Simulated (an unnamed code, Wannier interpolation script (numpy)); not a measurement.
# CaHg: Hall response at cheaper and tighter settings, part 2 of 2

Aim: repeat the whole chain for CaHg with tighter settings, and see what each step buys.

unnamed code; PBE, plane waves, spinors with spin–orbit coupling; Wannier interpolation.

So far. Step 8 (The state with spin–orbit coupling, the unnamed code): Against the run before, the free energy moves by 7.1 meV an atom.

**9. Overlaps and projections**

Level of this step: PBE plane-wave DFT on spinors with spin-orbit coupling, PAW potentials; Wannier functions (unnamed code).

The Wannier step is made anew for this run.

Trial orbitals: Ca 4s, Ca 4p, Ca 3d, Hg 6s, Hg 6p and Hg 5d (36 spinor functions). The windows are counted from the Fermi energy of the run before: outer to 28.0 eV above it, frozen to 4.0 eV.

input.yaml reads:

```yaml
crystal:
  lattice:
    - [3.75465468, 0.0, 0.0]
    - [0.0, 3.75465468, 0.0]
    - [0.0, 0.0, 3.75465468]
  atoms:
    - { symbol: Ca, position: [0.0, 0.0, 0.0] }
    - { symbol: Hg, position: [0.5, 0.5, 0.5] }
kpoints:
  mp_grid: { grid: [7, 7, 7] }
scf:
  occupations: { method: fermi_dirac, width: 0.05 }
  n_extra_bands: 24
  max_iter: 120
hamiltonian:
  xc: pbe
magnetization:
  noncollinear: true
  spin_orbit: true
checkpoint:
  read: ck
output:
  wannier:
    kmesh: [5, 5, 5]
    projections:
      - { species: Ca, l: s, shell: 4 }
      - { species: Ca, l: p, shell: 4 }
      - { species: Ca, l: d, shell: 3 }
      - { species: Hg, l: s, shell: 6 }
      - { species: Hg, l: p, shell: 6 }
      - { species: Hg, l: d, shell: 5 }
    seedname: w
    disentanglement: { window: [2.63, 38.95], frozen_window: [2.63, 14.93] }
```

The run is started by

```
dft run input.yaml --threads 2 --pin off --max-ram 5120MiB --backend cpu --events-out ev --progress --plain --runs-dir out
```

Numbers of over 12 decimals in the logs are rounded to 6 here.

Output:

```text
[...]
Crystal: 2 atoms, lattice volume = 52.931 Å³
Basis set: ecut = 420 eV, 1021 PW (Γ)
Bands: 54, of which v1, the nominal top of the filled ones, is band 30 counted from 1 (29 counted from 0)
Symmetry: 48 space group operations + 48 with time reversal
[...]
k-points: 20 of 343
Projection manifold: j_resolved (fully-relativistic pseudo-atomic orbitals)
[...]
k-point 0: bands = [... 26 lower, 4.8320, 4.8320, 12.8227, 12.8227, 12.8227, 12.8227, 14.5458, 14.5458, ... 20 higher]
  k-point 1: bands = [... 26 lower, 4.8161, 4.8161, 12.2480, 12.2480, 12.8082, 12.8082, 14.1002, 14.1002, ... 20 higher]
  k-point 2: bands = [... 26 lower, 4.9339, 4.9339, 10.4504, 10.4504, 12.7738, 12.7738, 13.5465, 13.5465, ... 20 higher]
  k-point 19: bands = [... 26 lower, 8.3911, 8.3911, 10.1605, 10.1605, 10.7256, 10.7256, 11.4782, 11.4782, ... 20 higher]
[key lines of the parts left out:]
SCF converged after 3 iterations
Magnetization: |M| = 0.0000 μB,  M = (+0.0000, +0.0000, +0.0000) μB
Free energy (F): -15672.182216 eV
Fermi energy:    10.931304 eV
```

Wall time 18 s (2 threads of Arm Neoverse V2, shared host); peak memory 0.79 GiB.

The run warns that some states missed the solver's threshold; the test on the path below shows whether that reached the model.

The run wrote the overlaps, projections and energies for the next step.

**10. Sums over the zone**

The script again builds its own model from the overlaps and sums it.

berry.in reads:

```
seed = w
model = projections
fermi_energy = 10.93131
temperature = 300
threads = 2
electrons = 14
meshes = 20 20 20  45 45 45  65 65 65
reduce_mesh = true
outer_window = 2.63 38.85
frozen_window = 2.63 14.93
subspace_iterations = 15
spread_steps = 150
start = atomic
l_leaves_out = 2 5  # p shells of the metals
broadening = 0.05
bands_file = bands.tsv
path = 0 0 0  0 0.5 0  0.5 0.5 0  0 0 0  0.5 0.5 0.5  0 0.5 0
check_window = 1.5
```

The run is started by

```
python berry.py berry.in
```

Output:

```text
Wannier interpolation of Berry-phase quantities

 bands 84, functions 36, k-points 125 (5 5 5), neighbours 6
 states in the outer window: 62 to 66; frozen: 18 to 22
 subspace: Omega_I = 37.0907 A^2 after 15 iterations; least singular value of the projections 1.00e-01; spread descent 150 steps; share on the trial orbitals 0.9891
 total spread 46.2750 A^2
   n      centre (A)                     spread (A^2)
   1    0.0108   -0.9443   -0.0001     1.6317
   2   -0.0118    0.9442    0.0001     1.6320
   3    0.0005    0.0000    0.9446     1.6316
   4   -0.0001   -0.0001   -0.9446     1.6318
   5   -0.9449   -0.0107    0.0006     1.6316
   6    0.9449    0.0119   -0.0003     1.6316
[...]
sums are averaged over 96 operations of the point group (48 with time reversal)
 Fermi level of the model for 14 electrons at 300 K: 11.0244 eV (+93 meV from the typed one)

 bands on the path within 1.5 eV of the Fermi level: miss against the run's own, r.m.s. 16.9 meV, largest 46 meV (398 levels)
 model ready after 28 s

 anomalous Hall conductivity at the Fermi level (S/cm)
   mesh            T = 0: yz          zx          xy    |  T: yz          zx          xy       seconds   points summed
   20   20   20          0.0         0.0         0.0  |         0.0         0.0         0.0       9.9      8000
   45   45   45          0.0         0.0         0.0  |         0.0         0.0         0.0       5.7      4375
   65   65   65          0.0         0.0         0.0  |         0.0         0.0         0.0      13.1     10500
 mesh 20 20 20: spin Hall z:xy x:yz y:zx      31.1      31.1      31.1; orbital     579.2     579.2     579.2; Nernst   0.000   0.000   0.000
 mesh 45 45 45: spin Hall z:xy x:yz y:zx      33.2      33.2      33.2; orbital     583.0     583.0     583.0; Nernst   0.000   0.000   0.000
 mesh 65 65 65: spin Hall z:xy x:yz y:zx      32.6      32.6      32.6; orbital     582.8     582.8     582.8; Nernst   0.000   0.000   0.000
 largest part removed by the averaging on the shifted mesh 20 20 20 (noise of model and mesh): ahc 2, shc 14, ohc 11

 at the Fermi level, T = 300 K: states below 14.001, density of states 1.319 /eV a cell
[...]
plasma energies xx yy zz (eV):    5.473    5.473    5.473
[...]
spin Hall conductivity ((hbar/e) S/cm); rows current, columns field
   x         0.0        0.0        0.0
             0.0        0.0       32.6
             0.0      -32.6        0.0
   y         0.0        0.0      -32.6
             0.0        0.0        0.0
            32.6        0.0        0.0
   z         0.0       32.6        0.0
           -32.6        0.0        0.0
             0.0        0.0        0.0
 orbital (atom-centred) Hall conductivity ((hbar/e) S/cm); rows current, columns field
   x         0.0        0.0        0.0
             0.0        0.0      582.8
             0.0     -582.8        0.0
   y         0.0        0.0     -582.8
             0.0        0.0        0.0
           582.8        0.0        0.0
   z         0.0      582.8        0.0
          -582.8        0.0        0.0
             0.0        0.0        0.0
[...]
done after 57 s
```

It took 57 s on 2 threads; peak memory 0.57 GiB; 88 s of CPU time.

Counting electrons on the dense mesh moves the Fermi energy by +93 meV from the typed one; the mesh and smearing of the self-consistent run and the miss of the model all enter. All sums of the script use the moved value.

The model follows the run's bands within 1.5 eV of the Fermi energy to 17 meV r.m.s. and 46 meV at worst, inside the 50 and 400 meV that were set as limits.

On the meshes from coarse to fine the spin Hall component z:xy at 300 K reads 31, 33 and 33 (hbar/e) S/cm. The last step changes it by about 2 %, so at the Fermi energy the sum has settled for this model.

**11. The runs together**

```csv
run,spin Hall conductivity ((hbar/e) S/cm),"miss along the path near the Fermi energy, r.m.s. (eV)",core-minutes
"420 eV, SCF 6×6×6, Wannier 4×4×4",27,0.0239,2.7
"420 eV, SCF 7×7×7, Wannier 5×5×5",33,0.0169,3.0
```

The runs together, line z:xy. Table of spin Hall conductivity, z:xy by shift of the Fermi energy, zero at the neutral filling; values in (hbar/e) S/cm:

```
shift of the Fermi energy (eV)  420 eV, SCF 6×6×6, Wannier 4×4×4  420 eV, SCF 7×7×7, Wannier 5×5×5
                         -1.50                               4.8                               4.3
                         -1.35                                 5                               4.7
                         -1.20                               5.1                                 5
                         -1.05                              20.8                              21.1
                         -0.95                              51.8                              47.3
                         -0.80                              78.2                              86.3
                         -0.65                              20.6                              43.3
                         -0.50                              11.8                              35.2
                         -0.35                             -71.2                             -37.1
                         -0.20                             -84.8                             -64.2
                         -0.05                               7.2                              14.3
                          0.00                              27.4                              32.6
                          0.05                              43.9                              47.3
                          0.20                              77.6                              74.8
                          0.35                              97.2                              88.8
                          0.50                               107                              92.9
                          0.65                               108                              91.8
                          0.80                              98.8                              84.4
                          0.95                              77.2                                66
                          1.05                              55.3                              46.7
                          1.20                               9.2                               3.2
                          1.35                             -46.2                             -52.1
                          1.50                             -71.8                             -70.3
```

**12. Outcome**

```yaml
spin_hall_conductivity_z_xy_420_ev_scf_6x6x6_wannier_4x4x4: 27 (hbar/e) S/cm
spin_hall_conductivity_z_xy_420_ev_scf_7x7x7_wannier_5x5x5: 33 (hbar/e) S/cm
```

What this shows: Runs whose values don't stand are left out. From the first to the last of the runs compared the spin Hall conductivity goes from 27 to 33 (hbar/e) S/cm, at 1.1 times the cost; the last two still differ by 6, so even the tightest is not shown to be converged. The key l_leaves_out is set in some of the runs alone, so the orbital Hall values in their logs rest on different operators. Some of the Wannier steps also ran the program's own minimisation, which adds to their cost and isn't used in the sums. Only the intrinsic part is computed; wherever there are carriers, scattering adds side-jump and skew parts of either sign. The cell comes from a database of computed structures and need not be a phase that has been made.

[Logs and program files are shortened in this print: banners, set-up blocks, solver, clock and traceback lines can be left out without a mark of their own.]

[Logs are printed without paths, hosts, clocks, repeated set-up lines and the standing remarks that a program may print on its own settings, such as how far it seeks lower states.]

[Hosts, paths, dates, database ids (printed as entryN), source tags and the programs' standing remarks are cut or masked in the printed files.]

[Where a cell is said to come from a database of computed structures, the database is the Materials Project.]

[Lattice constants of own cells that a recipe calls measured were typed without a cited source.]
